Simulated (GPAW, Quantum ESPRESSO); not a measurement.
# Near-edge structure at the O K edge of AlHO2 (delta-AlOOH, Pmn2_1), part 3 of 6

Aim: the O K edge of AlHO2 (delta-AlOOH, Pmn2_1) by two routes, a Lanczos recursion (XSpectra) and a sum over empty bands (GPAW), to see which features are robust.

Quantum ESPRESSO 7.5 and GPAW 26.7.0; core-hole supercells, plane-wave PAW LDA.

So far. Step 2 (Ground state of the crystal (Quantum ESPRESSO)): The mesh shows a gap of 5.95 eV, so the hole is first treated in a charged cell, without the excited electron. Step 3 (Spectrum without a core hole, O atom 3 (Quantum …): Main maxima below 24 eV (height): 8.4 eV (3.16), 13.6 eV (0.56), 17.6 eV (0.55) and 22.3 eV (0.75). A K edge sees empty p states on the absorber.

## 8. Spectrum with FCH, O atom 3 (Quantum ESPRESSO)

Level of this step: X-ray absorption near-edge structure, plane-wave PAW LDA, one-electron final states by a Lanczos continued fraction (Quantum ESPRESSO).

The Lanczos recursion gives the spectrum without computing empty bands; each polarisation needs a run of its own on the full k mesh. xe0 is set between filled and empty states, and states below it are cut. The file of filecore holds the core orbital, taken from the hole-free data set.

The input, xspectra.in:

```
&input_xspectra
   calculation='xanes_dipole', edge='K'
   prefix='x', outdir='tmp', xiabs=2, xe0=9.2172
   xonly_plot=.false., x_save_file='xanes.sav'
   xniter=3000, xcheck_conv=20, xerror=0.005
   xcoordcrys=.false., xepsilon(1)=1, xepsilon(2)=0, xepsilon(3)=0
/
&plot
   xnepoint=413, xemin=-10, xemax=45, terminator=.true., cut_occ_states=.true.
   xgamma=0.4
/
&pseudos
   filecore='../O.wfc'
/
&cut_occ
   cut_desmooth=0.1, cut_stepl=0.05, cut_stepu=0.05, cut_ierror=1e-5
/
5 5 5 0 0 0
```

xspectra_1.in, as its differences from xspectra.in of step 8:

```diff
@@ -5,3 +5,3 @@
    xniter=3000, xcheck_conv=20, xerror=0.005
-   xcoordcrys=.false., xepsilon(1)=1, xepsilon(2)=0, xepsilon(3)=0
+   xcoordcrys=.false., xepsilon(1)=0, xepsilon(2)=1, xepsilon(3)=0
 /
```

xspectra_2.in, as its differences from xspectra_1.in of step 8:

```diff
@@ -5,3 +5,3 @@
    xniter=3000, xcheck_conv=20, xerror=0.005
-   xcoordcrys=.false., xepsilon(1)=0, xepsilon(2)=1, xepsilon(3)=0
+   xcoordcrys=.false., xepsilon(1)=0, xepsilon(2)=0, xepsilon(3)=1
 /
```

Command:

```sh
OMP_NUM_THREADS=1 mpirun --oversubscribe --bind-to none -np 4 xspectra.x -nk 4 -in xspectra.in > xspectra.out
```

The program printed:

```text
     [... banner and references ...]
Reading input_file

     calculation: xanes_dipole

     xepsilon  [cartesian coordinates]:   1.000000   0.000000   0.000000

     xonly_plot: FALSE
        => complete calculation: Lanczos + spectrum plot

     filecore (core-wavefunction file): ../O.wfc

     main plot parameters:
        cut_occ_states: TRUE
        gamma_mode:  constant
        -> using xgamma [eV]:  0.40
        xemin [eV]: -10.00
        xemax [eV]:  45.00
        xnepoint:  413
        xe0 [eV]:   9.217200 (energy zero read in input file)

     WARNING: variable ef_r is obsolete

                      Reading SCF save directory: x.save

     tmp/x.save/

     Exchange-correlation= PZ
                           (   1   1   0   0   0   0   0)

     G-vector sticks info

                           Getting the Fermi energy

     From SCF save directory:
        ehomo [eV]:    6.6097 (highest occupied level)
        elumo [eV]:   11.8247 (lowest occupied level)
        ef    [eV]:    6.6097

     -> ef (in eV) will be written in x_save_file

                           Energy zero of the spectrum

     -> ef will NOT be used as energy zero of the spectrum
       (because xe0 read in input file)

     G-vector sticks info

     bravais-lattice index     =            0
     lattice parameter (alat)  =       9.6105  a.u.
     unit-cell volume          =     760.8770 (a.u.)^3
     number of atoms/cell      =           16
     number of atomic types    =            4
     number of electrons       =        64.00
     number of Kohn-Sham states=           36
     kinetic-energy cutoff     =      50.0000  Ry
     charge density cutoff     =     360.0000  Ry
     Exchange-correlation= PZ
                           (   1   1   0   0   0   0   0)

     celldm(1)=   9.610517  celldm(2)=   0.000000  celldm(3)=   0.000000
     celldm(4)=   0.000000  celldm(5)=   0.000000  celldm(6)=   0.000000

     crystal axes: (cart. coord. in units of alat)
               a(1) = (  -0.556865   0.830603   0.000000 )
               a(2) = (  -0.556865  -0.830603   0.000000 )
               a(3) = (   0.556865   0.000000   0.926618 )

     reciprocal axes: (cart. coord. in units 2 pi/alat)
               b(1) = ( -0.897884  0.601972  0.539597 )
               b(2) = ( -0.897884 -0.601972  0.539597 )
               b(3) = (  0.000000  0.000000  1.079193 )

     PseudoPot. #1 for Al:     Pseudo is Projector augmented-wave + core cor, Zval =  3.0

     ../pp/O.lda-n-kjpaw-1sch.UPF
     Pseudo is Projector augmented-wave + core cor, Zval =  7.0
     Shape of augmentation charge: PSQ
     Using radial grid of 1095 points,  4 beta functions with:
                l(1) =   0
                l(2) =   0
                l(3) =   1
                l(4) =   1
     Q(r) pseudized with 0 coefficients

     ../pp/O.lda-n-kjpaw.UPF
     Pseudo is Projector augmented-wave + core cor, Zval =  6.0
     Shape of augmentation charge: PSQ
     Using radial grid of 1095 points,  4 beta functions with:
                l(1) =   0
                l(2) =   0
                l(3) =   1
                l(4) =   1
     Q(r) pseudized with 0 coefficients

     ../pp/H.lda-n-kjpaw.UPF
     Pseudo is Projector augmented-wave, Zval =  1.0
     Shape of augmentation charge: PSQ
     Using radial grid of  929 points,  2 beta functions with:
                l(1) =   0
                l(2) =   0
     Q(r) pseudized with 0 coefficients

     atomic species   valence    mass     pseudopotential
     Al                3.00     1.00000     Al( 1.00)
     O0                7.00     1.00000     O ( 1.00)
     O                 6.00     1.00000     O ( 1.00)
     H                 1.00     1.00000     H ( 1.00)

      2 Sym. Ops. (no inversion) found

   Cartesian axes

     site n.     atom                  positions (alat units)
         1        Al     tau(   1) = (  -0.2784325  -0.6022702   0.4633090  )
         2        Al     tau(   2) = (  -0.2784325   0.2283328   0.4633090  )
[...]
13        H      tau(  13) = (   0.2784325   0.1659545   0.9112361  )
        14        H      tau(  14) = (  -0.2784325   0.1659545   0.9112361  )
        15        H      tau(  15) = (  -0.5568650  -0.1659545   0.4479271  )
        16        H      tau(  16) = (  -0.0000000  -0.1659545   0.4479271  )

     number of k points=   125

     Number of k-points >= 100: set verbosity='high' to print them.

     Dense  grid:    87737 G-vectors     FFT dimensions: (  60,  60,  64)

     Smooth grid:    36327 G-vectors     FFT dimensions: (  48,  48,  48)

     The potential is recalculated from file :
     tmp/x.save/charge-density

     Starting wfcs are   52 atomic wfcs
     Checking if some PAW data can be deallocated...

               Reading core wavefunction file for the absorbing atom

     ../O.wfc successfully read

                              Attributing the PAW radii
                     for the absorbing atom [units: Bohr radius]

        PAW proj 1: r_paw(l= 0)= 1.95  (1.5*r_cut)
        PAW proj 2: r_paw(l= 0)= 1.95  (1.5*r_cut)
        PAW proj 3: r_paw(l= 1)= 2.03  (1.5*r_cut)
        PAW proj 4: r_paw(l= 1)= 2.03  (1.5*r_cut)

        NB: The calculation will not necessary use all these r_paw values.
            - For a edge in the electric-dipole approximation,
              only the r_paw(l=1) values are used.
            - For a K edge in the electric-quadrupole approximation,
              only the r_paw(l=2) values are used.

            - For a L2 or L3 edge in the electric-quadrupole approximation,

              all projectors (s, p and d) are used.

     init_gipaw_1: projectors nearly linearly dependent:
     ntyp =  4, l/n1/n2 =  0 2 1  0.99769426

                          Starting XANES calculation
                     in the electric dipole approximation

     Method of calculation based on the Lanczos recursion algorithm
        - STEP 1: Construction of a kpoint-dependent Lanczos basis,
          in which the Hamiltonian is tridiagonal (each 'iter'
          corresponds to the calculation of one more Lanczos vector)
        - STEP 2: Calculation of the cross-section as a continued fraction
          averaged over the k-points.

     ... Begin STEP 1 ...

        Radial transition matrix element(s) used in the calculation of the
        initial vector of the Lanczos basis (|tilde{phi}_abs> normalized)
        | For PAW proj. (l=1) #1: radial matrix element =   0.161351071
        | For PAW proj. (l=1) #2: radial matrix element =   0.207521030

NB: the    32 k-point are not all listed below because npool=  4
        |-------------------------------------------------------------
        ! k-point #     1:  ( 0.0000,  0.0000,  0.0000),  0.0160,   1
        |-------------------------------------------------------------
 okvan= T
        |   Norm of the initial Lanczos vector: 0.11106587E+00
        |   Estimated error at iter     20:   1.00514305
        |   Estimated error at iter     40:   0.48218896
        |   Estimated error at iter     60:   0.22502862
        |   Estimated error at iter     80:   0.07356223
        |   Estimated error at iter    100:   0.08131924
[...]
!   => CONVERGED at iter    260 with error=  0.00446813
        |-------------------------------------------------------------
        ! k-point #     2:  ( 0.0000,  0.0000,  0.2158),  0.0160,   1
        |-------------------------------------------------------------
 okvan= T
        |   Norm of the initial Lanczos vector: 0.11105361E+00
[...]
!   => CONVERGED at iter    280 with error=  0.00344988
        |-------------------------------------------------------------
     [... 29 further k-points ...]
        ! k-point #    32:  (-0.3592,  0.0000,  0.4317),  0.0160,   1
        |-------------------------------------------------------------
 okvan= T
        |   Norm of the initial Lanczos vector: 0.11107126E+00
[...]
|   Estimated error at iter    320:   0.01042079
        |   Estimated error at iter    340:   0.00852190
        |   Estimated error at iter    360:   0.00675392
        !   => CONVERGED at iter    380 with error=  0.00453483

     Results of STEP 1 successfully written in x_save_file
     x_save_file name:
     ->  xanes.sav
     x_save_file version:  2

     ... End STEP 1 ...

     ... Begin STEP 2 ...

     The spectrum is calculated using the following parameters:
        xe0 [eV]:    9.2172
        the occupied states are elimintate from the spectrum
        xemin [eV]: -10.00
        xemax [eV]:  45.00
        xnepoint:  413
        constant broadening parameter [eV]:    0.400
        Core level energy [eV]:  -543.1
         (from electron binding energy of neutral atoms in X-ray data booklet)

     Cross-section successfully written in xanes.dat

     ... End STEP 2 ...

                                END JOB XSpectra
```

Run time: 2.6 min. Hardware: 4 MPI ranks of Arm Neoverse V2, shared host; peak memory 0.1 GiB; 11 min of CPU time.

The O K spectrum, O atom 3, full core hole (charged cell) (energy from the lowest empty level; intensity scaled to a mean of 1 over the first 20 eV; the points at xe0, where the cut of filled states can leave a spike, are interpolated; polarised curves are means over the symmetry-equivalent atoms):

```csv
E (eV),isotropic,ε ∥ x,ε ∥ y,ε ∥ z
-2.00,0.05,0.05,0.05,0.05
-1.25,0.07,0.06,0.07,0.07
-0.50,0.09,0.08,0.10,0.09
0.25,0.15,0.13,0.15,0.16
1.00,0.27,0.25,0.26,0.30
1.75,0.54,0.51,0.49,0.62
2.50,1.03,0.92,0.96,1.21
3.25,2.47,2.38,2.44,2.59
4.00,3.53,3.12,4.33,3.14
4.75,2.40,2.02,2.99,2.18
5.50,1.90,1.57,1.99,2.14
6.25,2.07,1.42,2.45,2.33
7.00,2.55,2.04,3.00,2.61
7.75,2.01,1.82,2.44,1.77
8.50,1.31,0.96,1.83,1.14
9.25,0.85,0.78,1.07,0.72
10.00,0.64,0.63,0.72,0.56
10.75,0.52,0.47,0.52,0.55
11.50,0.38,0.37,0.31,0.47
12.25,0.25,0.28,0.19,0.28
13.00,0.27,0.40,0.17,0.26
13.75,0.36,0.61,0.17,0.28
14.50,0.36,0.56,0.20,0.32
15.25,0.36,0.43,0.27,0.40
16.00,0.39,0.38,0.37,0.42
16.75,0.43,0.38,0.48,0.42
17.50,0.41,0.35,0.46,0.42
18.25,0.47,0.38,0.55,0.50
19.00,0.45,0.45,0.48,0.41
19.75,0.48,0.52,0.49,0.43
20.50,0.51,0.56,0.49,0.48
21.25,0.50,0.55,0.46,0.50
22.00,0.58,0.63,0.53,0.58
22.75,0.64,0.74,0.63,0.55
23.50,0.51,0.61,0.48,0.43
24.25,0.39,0.47,0.34,0.38
25.00,0.38,0.49,0.31,0.35
25.75,0.41,0.48,0.34,0.40
26.50,0.41,0.49,0.33,0.39
27.25,0.46,0.57,0.34,0.46
28.00,0.45,0.54,0.37,0.44
28.75,0.43,0.48,0.38,0.42
29.50,0.42,0.47,0.36,0.44
30.25,0.55,0.66,0.46,0.54
31.00,0.61,0.79,0.48,0.56
31.75,0.58,0.69,0.49,0.57
```

Main maxima below 24 eV (height): 4.1 eV (3.55), 7.1 eV (2.62) and 22.5 eV (0.66). 

The hole costs E(hole) − E(ground) = 526.25 eV, and the lowest empty level of the hole cell lies at 11.82 eV, which puts the zero at 538.08 eV. One term is added: -8.83 eV, since the hole is spin-paired here and a spin-polarised one costs that much less in the free atom (computed apart). The photon energy is then 529.25 eV. The functional and the charged cell's background leave an error in such absolute values: in the free atom LDA prices this hole 4.1 eV below PBE (computed apart), and PBE is itself good to a few eV.

## 9. Another broadening

The final state's lifetime shortens with energy, so measured features broaden above the edge; the saved Lanczos coefficients are redrawn with a width that grows.

The input, xspectra_plot.in:

```
&input_xspectra
   calculation='xanes_dipole', edge='K'
   prefix='x', outdir='tmp', xiabs=2, xe0=9.2172
   xonly_plot=.true., x_save_file='xanes.sav'
   xniter=3000, xcheck_conv=20, xerror=0.005
   xcoordcrys=.false., xepsilon(1)=1, xepsilon(2)=0, xepsilon(3)=0
/
&plot
   xnepoint=413, xemin=-10, xemax=45, terminator=.true., cut_occ_states=.true.
   gamma_mode='variable', gamma_energy(1)=4, gamma_energy(2)=25, gamma_value(1)=0.3, gamma_value(2)=2.5
/
&pseudos
   filecore='../O.wfc'
/
&cut_occ
   cut_desmooth=0.1, cut_stepl=0.05, cut_stepu=0.05, cut_ierror=1e-5
/
5 5 5 0 0 0
```

Command:

```sh
OMP_NUM_THREADS=1 xspectra.x -in xspectra_plot.in > xspectra_plot.out
```

The program printed:

```text
     [... banner and references ...]
Reading input_file
     -------------------------------------------------------------------------

     calculation: xanes_dipole

     xonly_plot: TRUE
        => only the spectrum plot

     main plot parameters:
        cut_occ_states: TRUE
        gamma_mode:  variable
        -> first, constant up to point ( 4.00, 0.30) [eV]
        -> then, linear up to point (25.00, 2.50) [eV]
        -> finally, constant up to xemax
        xemin [eV]: -10.00
        xemax [eV]:  45.00
        xnepoint:  413
[...]
xemin [eV]: -10.00
        xemax [eV]:  45.00
        xnepoint:  413
        energy-dependent broadening parameter:
         -> first, constant up to point ( 4.00, 0.30) [eV]
         -> then, linear up to point (25.00, 2.50) [eV]
         -> finally, constant up to xemax
        Core level energy [eV]:  -543.1
         (from electron binding energy of neutral atoms in X-ray data booklet)

     Cross-section successfully written in xanes.dat

     -------------------------------------------------------------------------
                                END JOB XSpectra
     -------------------------------------------------------------------------
[key lines of the parts left out:]
Fermi level [eV]:   6.6097
```

The job ended after 5.1 s (1 MPI rank; peak memory 0.05 GiB).

With a Lorentzian half width 0.3 eV up to 4 eV, rising linearly to 2.5 eV at 25 eV (counted from xe0, 2.6 eV below the zero used here), the maxima are 3.9 eV (3.10) and 6.9 eV (2.09).

## 10. Supercell with XCH, O atom 3 (Quantum ESPRESSO)

The holes are 5.1 Å apart. The excited electron is kept in the cell, where it fills the lowest empty states and screens the hole.

Changed against the first core-hole run: core hole to XCH.

The input, scf.in:

```
&control
   calculation='scf', prefix='x', pseudo_dir='../pp', outdir='tmp', tprnfor=.true.
/
&system
   ibrav=0, nat=16, ntyp=4, nbnd=40
   ecutwfc=50, ecutrho=360
   occupations='smearing', smearing='gaussian', degauss=0.003
/
&electrons
   conv_thr=1.6e-07, electron_maxstep=120
   mixing_beta=0.5
/
ATOMIC_SPECIES
Al 1.0 Al.lda-nl-kjpaw.UPF
O0 1.0 O.lda-n-kjpaw-1sch.UPF
O 1.0 O.lda-n-kjpaw.UPF
H 1.0 H.lda-n-kjpaw.UPF
CELL_PARAMETERS angstrom
  -2.83203000 4.22417000 0.00000000
  -2.83203000 -4.22417000 0.00000000
  2.83203000 0.00000000 4.71247000
ATOMIC_POSITIONS crystal
Al   0.13745000 0.86255000 0.50000000
Al   0.63745000 0.36255000 0.50000000
Al   0.36255000 0.63745000 0.00000000
Al   0.86255000 0.13745000 0.00000000
O0   0.67610000 0.67690000 0.85300000
O    0.17610000 0.17690000 0.85300000
O    0.17690000 0.17610000 0.35300000
O    0.67690000 0.67610000 0.35300000
O    0.07735000 0.57865000 0.15600000
O    0.57735000 0.07865000 0.15600000
O    0.57865000 0.07735000 0.65600000
O    0.07865000 0.57735000 0.65600000
H    0.34160000 0.14180000 0.98340000
H    0.84160000 0.64180000 0.98340000
H    0.64180000 0.84160000 0.48340000
H    0.14180000 0.34160000 0.48340000
K_POINTS automatic
4 4 4 0 0 0
```

Command:

```sh
OMP_NUM_THREADS=1 mpirun --oversubscribe --bind-to none -np 4 pw.x -nk 4 -in scf.in > scf.out
```

The program printed:

```text
     [... banner and references ...]
[banner, memory and clock lines left out]
using ibrav=0 with symmetry is DISCOURAGED, use correct ibrav instead

     G-vector sticks info

     bravais-lattice index     =            0
     lattice parameter (alat)  =       9.6105  a.u.
     unit-cell volume          =     760.8770 (a.u.)^3
     number of atoms/cell      =           16
     number of atomic types    =            4
     number of electrons       =        65.00
     number of Kohn-Sham states=           40
     kinetic-energy cutoff     =      50.0000  Ry
     charge density cutoff     =     360.0000  Ry
     scf convergence threshold =      1.6E-07
     mixing beta               =       0.5000
     number of iterations used =            8  plain     mixing
     Exchange-correlation= SLA  PZ   NOGX NOGC
                           (   1   1   0   0   0   0   0)

     celldm(1)=   9.610517  celldm(2)=   0.000000  celldm(3)=   0.000000
     celldm(4)=   0.000000  celldm(5)=   0.000000  celldm(6)=   0.000000

     crystal axes: (cart. coord. in units of alat)
               a(1) = (  -0.556865   0.830603   0.000000 )
               a(2) = (  -0.556865  -0.830603   0.000000 )
               a(3) = (   0.556865   0.000000   0.926618 )

     reciprocal axes: (cart. coord. in units 2 pi/alat)
               b(1) = ( -0.897884  0.601972  0.539597 )
               b(2) = ( -0.897884 -0.601972  0.539597 )
               b(3) = (  0.000000  0.000000  1.079193 )

     PseudoPot. #1 for Al:     Pseudo is Projector augmented-wave + core cor, Zval =  3.0

     ../pp/O.lda-n-kjpaw-1sch.UPF
     Pseudo is Projector augmented-wave + core cor, Zval =  7.0
[...]
estimated scf accuracy    <       0.00000065 Ry

     iteration # 14     ecut=    50.00 Ry     beta= 0.50
     Davidson diagonalization with overlap
     ethr =  9.94E-10,  avg # of iterations =  4.1

     End of self-consistent calculation

          k = 0.0000 0.0000 0.0000 (  4561 PWs)   bands (ev):

   -16.8530 -12.6015 -11.0890 -10.9948 -10.1124  -9.8579  -9.7768  -9.6964
    -3.8140  -2.3947  -2.1003  -0.7116   0.0074   0.4403   0.8832   1.4979
     1.7182   2.7032   2.9243   3.5997   3.6505   4.1891   4.4960   4.6190
     4.7929   5.0567   5.4398   5.5791   5.8288   5.9737   6.1431   6.4994
    11.8602  15.1764  15.2425  15.5241  15.7328  15.8073  16.3101  16.8525

     [... bands of 23 further k-points ...]

     the Fermi energy is    14.0172 ev

!    total energy              =    -492.63738376 Ry
     total all-electron energy =     -3098.892699 Ry
     estimated scf accuracy    <       0.00000001 Ry
     smearing contrib. (-TS)   =      -0.00022207 Ry
     internal energy E=F+TS    =    -492.63716168 Ry

     The total energy is F=E-TS. E is the sum of the following terms:
     one-electron contribution =     -61.69364780 Ry
     hartree contribution      =      76.93305261 Ry
     xc contribution           =     -75.57341414 Ry
     ewald contribution        =    -236.04591854 Ry
     one-center paw contrib.   =    -196.25723382 Ry

     convergence has been achieved in  14 iterations

     Forces acting on atoms (cartesian axes, Ry/au):

     atom    1 type  1   force =    -0.00000000   -0.01122631   -0.00085036
     atom    2 type  1   force =    -0.00000000    0.04514419   -0.08203222
     atom    3 type  1   force =     0.06366634   -0.04885810    0.02705851
[...]
atom   15 type  4   force =    -0.00210466   -0.00815976    0.00495024
     atom   16 type  4   force =     0.00210466   -0.00815976    0.00495024

     Total force =     0.243676     Total SCF correction =     0.000072

     XML data file, charge density, pseudopotentials, collected wavefunctions
```

Wall time 40 s (4 MPI ranks); peak memory 0.13 GiB; 2.7 min of CPU time.

Energy with the hole: -42162.583 eV, cores included.

## 11. Excitation energy, O atom 3 (Quantum ESPRESSO)

With the excited electron kept in the cell the system stays neutral, and the energy difference is an excitation energy by itself. In a small cell that electron takes up a good share of the lowest empty band, or all of one, which shifts the value from the true onset.

The total-energy difference is 539.60 eV. With the free-atom term of -8.83 eV for this edge, the photon energy is 530.77 eV.

(Continued in part 4 of 6.)

[Banner, clock and machine lines of the logs are left out without a mark of their own.]

[Logs are printed without paths, hosts, clocks, repeated set-up lines and the standing remarks that a program may print on its own settings, such as how far it seeks lower states.]

[Hosts, paths, dates, database ids (printed as entryN), source tags and the programs' standing remarks are cut or masked in the printed files.]

[Lists of maxima count a maximum above −3 eV only where it reaches 4 % of the highest in the window and stands out from its surroundings by 2 % of it (1.5 % where it reaches 55 %); shoulders and weaker maxima are passed over, and of the rest the first, up to two pre-edge ones and the few strongest are named.]
